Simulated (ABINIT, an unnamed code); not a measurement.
# Excitons of AgBr (Bromargyrite) on ever denser meshes, part 3 of 3

Aim: follow the lowest exciton of AgBr (Bromargyrite) as the mesh is refined.

ABINIT 10.8.3 and the unnamed code; PBE and many-body steps on it, plane waves. Known limits of the many-body steps: not at the basis limit; d shell near the gap, gap tends to lie low; no spin-orbit coupling; coarse k mesh; bindings not settled in the k mesh.

So far. Step 12 (Empty states on the mesh, 8×8×8 mesh, 27 bands): On this mesh the gap is 0.760 eV.

### 14. Window without empty bands

Level of this step: Bethe-Salpeter equation on PBE with a scissors shift, plane waves, norm-conserving pseudopotentials (ABINIT).

run.abi

```
acell 3*1.0 Angstrom
rprim 
  0.000000000000 2.887250000000 2.887250000000
  2.887250000000 0.000000000000 2.887250000000
  2.887250000000 2.887250000000 0.000000000000
ntypat 2
znucl 47 35
natom 2
typat 1 2
xred 
  0.000000000000 0.000000000000 0.000000000000
  0.500000000000 0.500000000000 0.500000000000
pp_dirpath "pseudos"
pseudos "Ag.upf, Br.upf"
ecut 37
ngkpt 4 4 4
nshiftk 1
shiftk 0 0 0
kptopt 1
chksymbreak 0
istwfk *1
occopt 1
irdwfk 1
optdriver 99
bs_calctype 1
mbpt_sciss 0.926 eV
bs_loband 11
nband 13
bs_exchange_term 1
bs_coulomb_term 11
bs_coupling 0
bs_algorithm 1
bs_freq_mesh 0 6 0.05 eV
zcut 0.15 eV
ecuteps 4
ecutwfn 18.5
inclvkb 2
irdscr 1
indata_prefix "in"
outdata_prefix "out"
tmpdata_prefix "tmp"
```

Launch:

```sh
$ OMP_NUM_THREADS=1 mpirun -n 4 abinit run.abi > log
```

Numbers of over 12 decimals in the logs are rounded to 6 here.

Output:

```text
.Version 10.8.3 of ABINIT. v10.8.2 released Aug 2026.

 Symmetries : space group Fm -3 m (#225); Bravais cF (face-center cubic)
================================================================================
 Values of the parameters that define the memory need of the present run
     intxc =       0    ionmov =       0      iscf =       7    lmnmax =       6
     lnmax =       6     mgfft =      30  mpssoang =       3    mqgrid =    3001
     natom =       2  nloc_mem =       1    nspden =       1   nspinor =       1
    nsppol =       1      nsym =      48    n1xccc =    2501    ntypat =       2
    occopt =       1   xclevel =       2
-    mband =          13        mffmem =           1         mkmem =           2
       mpw =        1243          nfft =       27000          nkpt =           8
================================================================================
  Rough estimation (10% accuracy) of disk space for files :
================================================================================

--------------------------------------------------------------------------------
------------- Echo of variables that govern the present computation ------------
--------------------------------------------------------------------------------
 -outvars: echo values of preprocessed input variables --------
            acell      1.8897261259E+00  1.8897261259E+00  1.8897261259E+00 Bohr

     bs_algorithm           1
     bs_freq_mesh      0.00000000E+00  2.20495933E-01  1.83746611E-03 Hartree
        bs_loband          11
      chksymbreak           0
             ecut      1.85000000E+01 Hartree
          ecuteps      4.00000000E+00 Hartree
          ecutwfn      1.85000000E+01 Hartree
-          fftalg         312
           irdscr           1
[...]
- 47.00000  19.00000  171031                  znucl, zion, pspdat
12 -101130 2 -1 1538                          pspcod,pspxc,lmax,lloc,mmax
     nproj     2     2     2
  pspatm : epsatm=   27.55768671
         --- l  ekb(1:nproj) -->
[...]
pspatm: atomic psp has been read  and splines computed

- Br Generated using ONCVPSP code by D. R. Hamann
- 35.00000   7.00000  171031                  znucl, zion, pspdat
12 -101130 2 -1 1098                          pspcod,pspxc,lmax,lloc,mmax
     nproj     2     2     2
  pspatm : epsatm=   11.64859065
         --- l  ekb(1:nproj) -->
[...]
1    5.292495    0.880691
             2    2.589748    0.385882
 pspatm: atomic psp has been read  and splines computed

   1.01936321E+03                                ecore*ucvol(ha*bohr**3)
--------------------------------------------------------------------------------

 ==== K-mesh for the wavefunctions ====
 Number of points in the irreducible wedge :     8
 Reduced coordinates and weights :

     1)     0.00000000E+00  0.00000000E+00  0.00000000E+00       0.01563
     2)     2.50000000E-01  0.00000000E+00  0.00000000E+00       0.12500
     3)     5.00000000E-01  0.00000000E+00  0.00000000E+00       0.06250
[...]
Together with 48 symmetry operations and time-reversal symmetry
 yields    64 points in the full Brillouin Zone.

 ==== Q-mesh for the screening function ====
 Number of points in the irreducible wedge :     8
 Reduced coordinates and weights :

[...]
7)     5.00000000E-01  5.00000000E-01  0.00000000E+00       0.04688
     8)    -2.50000000E-01  5.00000000E-01  2.50000000E-01       0.09375

 Together with 48 symmetry operations and time-reversal symmetry
 yields    64 points in the full Brillouin Zone.

--- !ERROR
message: |
    BSp%nbnds cannot be smaller than homo
    while BSp%nbnds = 13 and Dtset%nelect =    26.00

--- !ERROR
message: |
    BSp%nbnds cannot be smaller than homo
    while BSp%nbnds = 13 and Dtset%nelect =    26.00

--- from the log ---
BSp%nbnds cannot be smaller than homo
    while BSp%nbnds = 13 and Dtset%nelect =    26.00
```

The run stopped with an error.

The program's words: BSp%nbnds cannot be smaller than homo while BSp%nbnds = 13 and Dtset%nelect =    26.00

The fault put into this input: window without empty bands.

### 15. The runs together

```csv
run,mesh,transitions,broadening (eV),direct gap (eV),lowest state (eV),binding (eV),mesh cell's term (eV),tallest peak (eV),height
excitons,4×4×4,1024,0.15,3.470,3.061,0.408,0.418,4.05,17.6
triplet (no exchange term),4×4×4,1024,0.15,3.470,3.044,0.426,0.418,-,-
beyond Tamm-Dancoff,4×4×4,1024,0.15,3.470,3.060,0.410,0.418,4.05,17.5
model screening,4×4×4,1024,0.15,3.470,-,-,0.464,4.00,16.6
"denser, shifted k mesh (6×6×6)",6×6×6,3456,0.15,3.507,-,-,0.309,4.70,11.9
"denser, shifted k mesh (8×8×8)",8×8×8,6144,0.15,3.489,-,-,0.232,4.70,12.1
```

### 16. Summary of results

| Item | Value |
| --- | --- |
| excitons | lowest state 3.061 eV (not settled in the k mesh) |
| triplet (no exchange term) | lowest state 3.044 eV (not settled in the k mesh) |
| beyond Tamm-Dancoff | lowest state 3.060 eV (not settled in the k mesh) |
| model screening | tallest peak 4.0 eV |
| denser, shifted k mesh (6×6×6) | tallest peak 4.7 eV |
| denser, shifted k mesh (8×8×8) | tallest peak 4.7 eV |

On the 4×4×4 mesh the lowest exciton lies at 3.061 eV, 0.408 eV below the direct gap; one cell of the mesh carries a screened Coulomb term of 0.42 eV, so this binding is not shown settled. The rigid shift leaves the direct gap −0.19 eV from the G0W0 value, so all exciton energies with it are off by about as much; bindings are little touched. Triplet (no exchange term), against «excitons (4×4×4)»: the lowest state moves by −0.018 eV (keys changed: bs_exchange_term and bs_freq_mesh). Triplets are dark. Beyond Tamm-Dancoff, against «excitons (4×4×4)»: the lowest state stays within 0.01 eV (keys changed: bs_coupling and bs_freq_mesh). Model screening, against «excitons (4×4×4)»: the tallest peak goes from 4.05 eV to 4.00 eV (keys changed: bs_coulomb_term, bs_algorithm, irdscr, mdf_epsinf, irdden, bs_haydock_niter and bs_haydock_tol). Denser, shifted k mesh (6×6×6), against «model screening (4×4×4)»: the tallest peak goes from 4.00 eV to 4.70 eV (keys changed: ngkpt, shiftk, kptopt, bs_freq_mesh and ecuteps). Denser, shifted k mesh (8×8×8), against «denser, shifted k mesh (6×6×6)»: the tallest peak stays (keys changed: ngkpt, bs_loband, bs_freq_mesh and the band window). For «beyond Tamm-Dancoff» the program prints the energy to 0.01 eV alone, so further digits and smaller shifts mean nothing. A rigid shift treats all transitions alike. In the G0W0 table the openings from the upper filled bands to the empty bands at the same k run from +0.75 to +1.44 eV (median +1.28), where the shift is +0.93 eV, so peaks stand off by such differences. Lines within a few meV of each other can be one level split by numerical noise, or distinct levels. Screening is static and electronic alone, and only transitions inside the band window count. The 4×4×4 mesh is coarse for this cell, which bears on the long-range parts of exchange and screening. A d shell, filled or nearly so, lies near the gap. One-shot GW converges very slowly in bands there, not always from below, and on a semilocal start the gap tends to come out low; starts rich in exact exchange can overshoot instead. The many-body steps are scalar-relativistic: spin-orbit coupling is not in them.

[Paths, hosts, dates, memory and timing lines, banners, echoed tables and standing remarks are left out of the program output.]

[Logs are printed without paths, hosts, clocks, repeated set-up lines and the standing remarks that a program may print on its own settings, such as how far it seeks lower states.]

[Runs of the session that timed out or met a known fault of the program may be left out.]

[Hosts, paths, dates, database ids (printed as entryN), source tags and the programs' standing remarks are cut or masked in the printed files.]

[G0W0 gaps are taken among the corrected bands and points alone; a level outside them can change the order at an edge.]

[Where the unnamed code stands beside ABINIT at settings called matched, ABINIT's density can come from a denser mesh and the files from another edition; pairs whose starting gaps differed by over 0.03 eV were left out, so agreement reads better than it is.]
